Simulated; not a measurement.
# Polarisability and absorbance of two-dimensional NiH2SO (model structure), part 2 of 2

A sheet has no bulk dielectric constant, so the results for NiH2SO (model structure) are given per area. The structure is a model built here, which may or may not match a known phase.

DFT, PBE, plane-wave PAW, default files, scalar-relativistic, independent-particle optical response without local fields.

So far: Set-up; Relaxation.

## 3. Ground state and bands

First the ground state: is it a metal or has it a gap?

This step: DFT, PBE, plane-wave PAW, default files, scalar-relativistic, ground state.

The input, input.yaml:

```yaml
crystal:
  lattice:
    - [3.4698605386, 0.0003723126, 0.0]
    - [1.734492394, 3.0038888111, 0.0]
    - [0.0, 0.0, 32.6749558146]
  atoms:
    - { symbol: Ni, position: [0.3281245544, 0.3401955607, 0.3024496435], spin: 1.0 }
    - { symbol: S, position: [-0.0052226343, 0.0069310088, 0.3361001234] }
    - { symbol: O, position: [0.6613498362, 0.6738541413, 0.2717401129] }
    - { symbol: H, position: [0.9951359068, 0.006606193, 0.3776396862] }
    - { symbol: H, position: [0.6612273369, 0.6740950962, 0.2420166001] }
  periodic: [true, true, false]
magnetization:
  spin_polarized: true
kpoints:
  mp_grid: { grid: [9, 9, 1] }
  band_path:
    path:
      - [0.0, 0.0, 0.0]
      - [0.5, 0.0, 0.0]
      - [0.33319073, -0.33341573, 0.0]
      - [0.0, -0.5, 0.0]
      - [-0.33319073, -0.66658427, 0.0]
      - [-0.5, -0.5, 0.0]
      - [0.0, 0.0, 0.0]
    npoints: 10
scf:
  occupations: { method: fermi_dirac, width: 0.05 }
  n_extra_bands: 10
hamiltonian:
  xc: pbe
  pseudopotentials: { kind: paw }
output:
  forces: true
  stress: true
  populations: true
  write_bands: true
  write_density: true
  write_potential: true
  elf: true
  volumetric_format: npy
```

On the command line:

```bash
dft run input.yaml --threads 4 --pin off --max-ram 8192MiB --backend cpu --events-out ev --progress --plain --runs-dir out
```

Numbers of over 12 decimals in the logs are rounded to 6 here.

What it wrote:

```text
[...]
Crystal: 5 atoms, lattice volume = 340.552 Å³
Basis set: ecut = 420 eV, 6647 PW (Γ), exchange–correlation on 48×48×450 points (8 copies of the dense FFT grid, shifted against one another)
Bands: 26, of which v1, the nominal top of the filled ones, is band 16 counted from 1 (15 counted from 0)
Symmetry: 1 space group operations
[...]
k-points: 41 of 81 (time reversal used)
[...]
Starting moments: Σ|m| = 1 μB on 1 of 5 sites
[...]
SCF iter   1: F=—  HF=-7341.335334 eV  |F-HF|=—  |Δ(HF+E_count)|=         —  Δρ=3.14e-2 (↑3.11e-2 ↓3.14e-2)  dr2=7.20e0  dr2_m=1.41e0  M=1.933 μB ∫|m|=1.951 μB  β_m=0.30  ethr=3.10e-3  ⟨swp⟩=11.4  Hψ=16291  notcnv=0  defer=54
[...]
SCF iter  13: F=-7340.405056 eV  HF=-7340.405056 eV  |F-HF|=4.62e-9  |Δ(HF+E_count)|=   5.87e-9  Δρ=8.64e-7 (↑4.85e-7 ↓8.64e-7)  dr2=7.98e-9  dr2_m=3.94e-10  M=1.982 μB ∫|m|=2.042 μB  ethr=1.24e-10  ⟨swp⟩=22.0  Hψ=21867  notcnv=0
SCF 1 converged in 13 iterations: F = -7340.405056 eV  dr2 = 7.98e-9
  Residual-converged pass: ⟨swp⟩=1.0  Hψ=2462  notcnv=0  max |occ|·‖R‖ = 7.1e-9 eV (tolerance 1.0e-8 eV)  dr2=7.98e-9  dr2_m=3.94e-10  dr2_onsite=6.99e-10  max |Δocc| = 3.3e-12
[...]
WARN: The output density's exchange-correlation potential varies sharply where the density is thin. Do not read a vacuum level from v_tot or v_xc, or from such a field of the output density. On a cell that repeats whose density bears no net charge and no dipole along the vacuum's axis use v_es (v_loc + v_h of the components); under efield.dipole_correction with no amplitude use v_es + v_field, which holds any externa [...]
NSCF: frozen V_eff on 61 k-points
SCF converged after 13 iterations
Magnetization: 1.9817 μB (16.9909 up, 15.0091 down)
Absolute magnetization: 2.0421 μB (∫|ρ↑−ρ↓|, with the PAW one-centre terms)
[...]
Per-site moments (μB) at R_I (Å): [(1.405938, 0.923562), (0.071447, 0.559888), (0.062129, 0.400626), (0.00449833, 0.559888), (0.00119395, 0.400626)]
Free energy (F): -7340.405056 eV
[...]
Internal energy: -7340.401407 eV  (E = F + TS)
E sigma→0 (E₀):  -7340.403232 eV
Entropy (-TS):   -0.003648 eV (-0.730 meV/atom)
Fermi energy:    -2.727648 eV
[...]
--- Forces (eV/Å), atoms counted from 1 ---
  atom   1  Ni     0.00066350     0.00058550    -0.00435279
  atom   2  S     -0.00017142     0.00001161    -0.00136220
  atom   3  O     -0.00023862    -0.00057470    -0.00003251
  atom   4  H     -0.00032422     0.00034596     0.00244931
  atom   5  H      0.00007074    -0.00036831     0.00338034
  max |Σ_I F_I| component: 8.21e-5 eV/Å
--- 2D stress c σ (N/m, compression-positive) ---
       -0.049637       0.000235       0.000000
        0.000235      -0.043225       0.000000
        0.000000       0.000000       0.000000
  P = ½ c Tr σ = -0.0464 N/m
--- Band table (eV; the first three rows and the last of 82) ---
  k-point 0 ↑: bands = [... 12 lower, -5.2697, -5.1411, -5.1390, -2.7864, -2.7841, -1.7136, -0.8404, 0.0370, ... 6 higher]
  k-point 1 ↑: bands = [... 12 lower, -5.3589, -5.0694, -5.0030, -3.2382, -2.8858, -1.4223, -0.6652, 0.2578, ... 6 higher]
  k-point 2 ↑: bands = [... 12 lower, -5.4149, -5.0597, -4.9253, -4.0085, -3.0667, -0.7205, -0.1785, 0.8815, ... 6 higher]
  k-point 40 ↓: bands = [... 12 lower, -4.5676, -4.3102, -4.2508, -2.5071, -1.8520, 1.2932, 1.6985, 2.6072, ... 6 higher]
  the weakly bound empty levels are not read free of the cell's end (no_gap_told)
--- Löwdin populations: 5 sites ---
  site symbol       q [e]    m [muB]
     0     Ni     17.0856     1.3363
     1      S      6.2601     0.4686
     2      O      6.8643     0.1707
     3      H      0.8814     0.0025
     4      H      0.6149     0.0047
  spilling = 0.009179 (of n_electrons = 32.000000)
```

Elapsed: 20 s, on 4 threads of Intel Xeon 6975P-C (Granite Rapids), shared host; peak memory 1.2 GiB.

This step gave:

```
free energy            : -7340.4051 eV
Fermi energy           : -2.728 eV
gap by band count      : 0.2173 eV
magnetization          : 1.982 μB
absolute magnetization : 2.042 μB
site moments           : 1.406, 0.07145, 0.06213, 0.004498, 0.001194 μB
electrons              : 32
symmetry operations    : 1
gap on the path        : 0.2116 eV
```

There is a gap, 0.21 eV on the path, so no carriers' term is needed.

Both spins together. Electronic bands along the path, in eV, zero at the Fermi level; v1 is the highest filled band, c1 the lowest empty one:

```csv
point,v4,v3,v2,v1,c1,c2,c3,c4
Γ,-1.71,-1.71,-0.06,-0.06,1.01,1.13,1.39,1.39
halfway,-1.49,-1.45,-1.41,-0.37,0.29,1.17,2.22,2.36
Y,-1.93,-1.57,-1.56,-0.45,0.18,1.12,3.70,3.89
halfway,-1.77,-1.58,-1.50,-0.99,0.24,0.69,3.93,4.14
H,-1.57,-1.56,-1.47,-1.47,0.20,0.52,4.14,4.37
halfway,-1.77,-1.58,-1.50,-1.00,0.25,0.69,3.94,4.15
C,-1.93,-1.57,-1.56,-0.45,0.18,1.11,3.70,3.90
halfway,-1.77,-1.58,-1.50,-1.00,0.25,0.69,3.94,4.15
H1,-1.57,-1.56,-1.47,-1.47,0.20,0.52,4.14,4.37
halfway,-1.77,-1.58,-1.50,-0.99,0.24,0.69,3.93,4.15
X,-1.93,-1.57,-1.56,-0.45,0.18,1.12,3.70,3.89
halfway,-1.49,-1.45,-1.41,-0.37,0.29,1.17,2.22,2.36
Γ,-1.71,-1.71,-0.06,-0.06,1.01,1.13,1.39,1.39
```

Spin density in the ca plane at fractional y = 0.007, with atoms of S and H within 0.2 Å of it.

Ten even steps from '0' (-0.01 e/Å³) to '9' (0.11 e/Å³), each cell a mean:
```
00000000000000000000013553100000000000000000
00000000000000000000002796210000000000000000
00000000000000000000000243110000000000000000
00000000000000000001100011100000000000000000
00000000000000000001200000000000000000000000
00000000000000000001100111100000000000000000
00000000000000000000001464210000000000000000
00000000000000000000003796210000000000000000
00000000000000000000013211000000000000000000
```
Atoms in or near the plane, at fractional coordinates: S at (0.34, 0.99), H at (0.38, 0.00).

Valence density in the ca plane at fractional y = 0.007, with atoms of S and H within 0.2 Å of it. It is the smooth field of the valence electrons, not physical close to the nuclei.

Values in e/Å³, 5 rows by 16 columns, each cell a mean:
```
0.0 0.0 0.0 0.0 0.0 0.0 0.0 0.0 0.2 0.9 0.9 0.3 0.0 0.0 0.0 0.0
0.0 0.0 0.0 0.0 0.0 0.0 0.0 0.1 0.2 0.4 0.2 0.0 0.0 0.0 0.0 0.0
0.0 0.0 0.0 0.0 0.0 0.0 0.0 0.3 0.3 0.2 0.1 0.0 0.0 0.0 0.0 0.0
0.0 0.0 0.0 0.0 0.0 0.0 0.0 0.1 0.2 0.6 0.3 0.1 0.0 0.0 0.0 0.0
0.0 0.0 0.0 0.0 0.0 0.0 0.0 0.0 0.2 0.8 1.0 0.5 0.0 0.0 0.0 0.0
```
Atoms in or near the plane, at fractional coordinates: S at (0.34, 0.99), H at (0.38, 0.00).

## 4. Spectrum

The spectrum is a sum over vertical transitions between filled and empty bands at the fixed density, so many empty bands are needed.

This step: DFT, PBE, plane-wave PAW, default files, scalar-relativistic, independent-particle optical response without local fields.

input.yaml, the sections that differ from step 3:

```yaml
kpoints:
  mp_grid: { grid: [9, 9, 1] }
scf:
  occupations: { method: gaussian, width: 0.02 }
output:
  optics:
    e_range: [0, 10]
    de: 0.05
    sigma: 0.1
    nscf_kmesh: { grid: [12, 12, 1] }
    bands: { spectra_wanted_up_to: 10 }
# crystal, magnetization, hamiltonian: as in step 3
```

What it wrote:

```text
[...]
Crystal: 5 atoms, lattice volume = 340.552 Å³
Basis set: ecut = 420 eV, 6647 PW (Γ)
Bands: 22, of which v1, the nominal top of the filled ones, is band 16 counted from 1 (15 counted from 0)
Symmetry: 1 space group operations
[...]
k-points: 41 of 81 (time reversal used)
[...]
Starting moments: Σ|m| = 1 μB on 1 of 5 sites
[...]
SCF iter   1: F=—  HF=-7341.364419 eV  |F-HF|=—  |Δ(HF+E_count)|=         —  Δρ=3.23e-2 (↑3.20e-2 ↓3.23e-2)  dr2=7.19e0  dr2_m=1.58e0  M=2.000 μB ∫|m|=2.017 μB  β_m=0.30  ethr=3.10e-3  ⟨swp⟩=12.9  Hψ=14246  notcnv=0
[...]
SCF iter  16: F=-7340.404202 eV  HF=-7340.404202 eV  |F-HF|=2.27e-11  |Δ(HF+E_count)|=  1.36e-11  Δρ=1.69e-8 (↑6.97e-9 ↓1.69e-8)  dr2=1.55e-12  dr2_m=1.03e-13  M=2.000 μB ∫|m|=2.061 μB  ethr=1.00e-12  ⟨swp⟩=14.2  Hψ=10711  notcnv=0
SCF 1 converged in 16 iterations: F = -7340.404202 eV  dr2 = 1.55e-12
[...]
output.optics: what the bands over the 55 summed would add to eps1, eps2 and the energy-loss function is held between a lower and an upper bound (9 Lanczos steps). eps1, eps2 and their loss function (loss_summed_bands) are given on every row as the summed bands alone make them. Along an axis, on a row where the two bounds hold the loss function to about 1 % of the greater of itself and 0.5 % of |1/eps|, its cell (loss_completed) is given, with the completed eps1 and eps2 that it is formed of (a cell that is left empty reads nan in the table and null in the record). The two bounds hold it so along every axis on all 201 rows up to 10.000 eV. [rest of the remark cut]
SCF converged after 16 iterations
Magnetization: 2.0000 μB (17.0000 up, 15.0000 down)
Absolute magnetization: 2.0605 μB (∫|ρ↑−ρ↓|, with the PAW one-centre terms)
[...]
Per-site moments (μB) at R_I (Å): [(1.415518, 0.923562), (0.072836, 0.559888), (0.062465, 0.400626), (0.0045371, 0.559888), (0.00121772, 0.400626)]
Free energy (F): -7340.404202 eV
[...]
Internal energy: -7340.404202 eV  (E = F + TS)
E sigma→0 (E₀):  -7340.404202 eV
Fermi energy:    -2.676318 eV
[...]
--- Band table (eV; the first three rows and the last of 82) ---
  k-point 0 ↑: bands = [... 12 lower, -5.2797, -5.1428, -5.1408, -2.7894, -2.7870, -1.7127 (-1.7127°), -0.8361 (-0.8361°), -0.0003, ... 2 higher]
  k-point 1 ↑: bands = [... 12 lower, -5.3679, -5.0764, -5.0077, -3.2422, -2.8889, -1.4212 (-1.4212°), -0.6611 (-0.6611°), 0.2175, ... 2 higher]
  k-point 2 ↑: bands = [... 12 lower, -5.4245, -5.0688, -4.9325, -4.0151, -3.0700, -0.7187 (-0.7187°), -0.1748 (-0.1748°), 0.8394, ... 2 higher]
  k-point 40 ↓: bands = [... 12 lower, -4.5713, -4.3139, -4.2540, -2.5042, -1.8472, 1.2999, 1.7039, 2.6096 (2.6096°), ... 2 higher]
  ° read free of the cell's end (the report's vacuum.weakly_bound_levels)
```

Elapsed: 85 s, on 4 threads; peak memory 3.3 GiB; 5.5 min of CPU time.

Read-outs, printed or worked out from the files:

| Property | Result |
| --- | --- |
| magnetization | 2.000 μB |
| absolute magnetization | 2.060 μB |
| site moments | 1.416, 0.07284, 0.06246, 0.004537, 0.001218 μB |
| static polarisability along x | 2.283 Å |
| onset (0.5 % absorbance, or the direct gap if higher) | 1.582 eV |
| strongest absorbance peak | 8.436 eV |
| peak absorbance | 10.41 % |
| least direct gap on the mesh | 1.074 eV |
| bands summed | 55 |
| spectra valid up to | 14.76 eV |
| program's estimate of the k-sum error in Im epsilon | 0.09 % |
| electrons in the f-sum | 11.21 |

The absorbance of the free sheet has structure finer than the step of the table below, so its rows give means over 0.5 eV, whole bins alone (the curve runs from 0 to 10 eV). Peaks (eV: height): E ∥ x 1.75: 2.51, 3.60: 7.58, 3.90: 7.33, 6.10: 5.71, 8.45: 10.4, 9.30: 9.64; E ∥ y 1.75: 2.49, 3.60: 7.51, 3.90: 7.34, 6.10: 5.71, 8.45: 10.4, 9.30: 9.65.

Table of absorbance of the free sheet by photon energy; means over each step:

```csv
photon energy (eV),E ∥ x (%),E ∥ y (%)
0.5,0,0
1.0,0.0129,0.0129
1.5,0.599,0.595
2.0,1.74,1.74
2.5,1.86,1.86
3.0,2.23,2.23
3.5,5.15,5.12
4.0,6.23,6.25
4.5,5.24,5.24
5.0,4.42,4.42
5.5,3.93,3.93
6.0,4.64,4.65
6.5,4.97,4.97
7.0,4.37,4.36
7.5,5.61,5.61
8.0,8.14,8.14
8.5,9.88,9.88
9.0,8.69,8.69
9.5,8.98,8.99
```

The Im polarisability per area has structure finer than the step of the table below, so its rows give means over 0.5 eV, whole bins alone (the curve runs from 0 to 10 eV). Peaks (eV: height): E ∥ x 1.75: 2.31, 3.60: 3.58, 3.90: 3.19, 6.10: 1.56, 8.40: 2.17; E ∥ y 1.75: 2.29, 3.60: 3.55, 3.90: 3.20, 6.10: 1.56, 8.40: 2.17.

The Im polarisability per area by photon energy; means over each step:

| photon energy (eV) | E ∥ x (Å) | E ∥ y (Å) |
| --- | --- | --- |
| 0.5 | 0 | 0 |
| 1.0 | 0.0174 | 0.0173 |
| 1.5 | 0.578 | 0.574 |
| 2.0 | 1.41 | 1.41 |
| 2.5 | 1.19 | 1.19 |
| 3.0 | 1.18 | 1.18 |
| 3.5 | 2.43 | 2.41 |
| 4.0 | 2.63 | 2.64 |
| 4.5 | 1.93 | 1.93 |
| 5.0 | 1.46 | 1.46 |
| 5.5 | 1.17 | 1.17 |
| 6.0 | 1.27 | 1.28 |
| 6.5 | 1.27 | 1.27 |
| 7.0 | 1.03 | 1.02 |
| 7.5 | 1.25 | 1.25 |
| 8.0 | 1.74 | 1.74 |
| 8.5 | 2.03 | 2.03 |
| 9.0 | 1.66 | 1.66 |
| 9.5 | 1.64 | 1.64 |

Re polarisability per area against photon energy:

```csv
photon energy (eV),E ∥ x (Å),E ∥ y (Å)
0.0,2.28,2.28
0.5,2.34,2.33
1.0,2.56,2.55
1.5,3.34,3.33
2.0,2.28,2.29
2.5,2.33,2.32
3.0,2.99,2.99
3.5,3.39,3.38
4.0,0.546,0.560
4.5,0.839,0.830
5.0,0.226,0.223
5.5,0.494,0.495
6.0,1.10,1.10
6.5,0.523,0.521
7.0,0.708,0.707
7.5,0.988,0.985
8.0,1.08,1.08
8.5,0.269,0.271
9.0,0.197,0.196
9.5,-0.177,-0.177
10.0,-0.290,-0.289
```

## 5. Outcome

| Property | Result |
| --- | --- |
| gap on the path | 0.212 eV |
| static polarisability along x | 2.28 Å |
| onset (0.5 % absorbance, or the direct gap if higher) | 1.58 eV |
| strongest absorbance peak | 8.44 eV |
| peak absorbance | 10.4 % |

What this shows: At this level (PBE, independent particles) the NiH2SO sheet has a static in-plane polarisability of 2.28 Å and absorbs 1.5 % of green light at normal incidence (E ∥ x). The absorbance passes 0.5 % only at 1.58 eV, 0.51 eV above the least direct gap: the lowest transitions are weak or forbidden for this polarisation, or few states take part. In the base run the highest peak of the absorbance is 10.4 % of normally incident light, at 8.44 eV (E ∥ x, up to 10 eV). Excitons and phonon-assisted transitions are missing, and so are local fields; PBE gaps are as a rule too small, which pulls the onset down and the polarisability up. In the base run ε includes the program's bounded estimate of what the bands above those summed add. The magnetic state comes from one start and need not be the lowest. In the base run the cell is 32.7 Å high, and the in-plane polarisability is (ε − 1) times that height over 4π; a run in another cell uses its own height. Besides steps told in other documents, this task had 1 step that ran out of time; those not told in a step above aren't shown.

[Logs are printed without paths, hosts, clocks, repeated set-up lines and the standing remarks that a program may print on its own settings, such as how far it seeks lower states.]

[Hosts, paths, dates, database ids (printed as entryN), source tags and the programs' standing remarks are cut or masked in the printed files.]
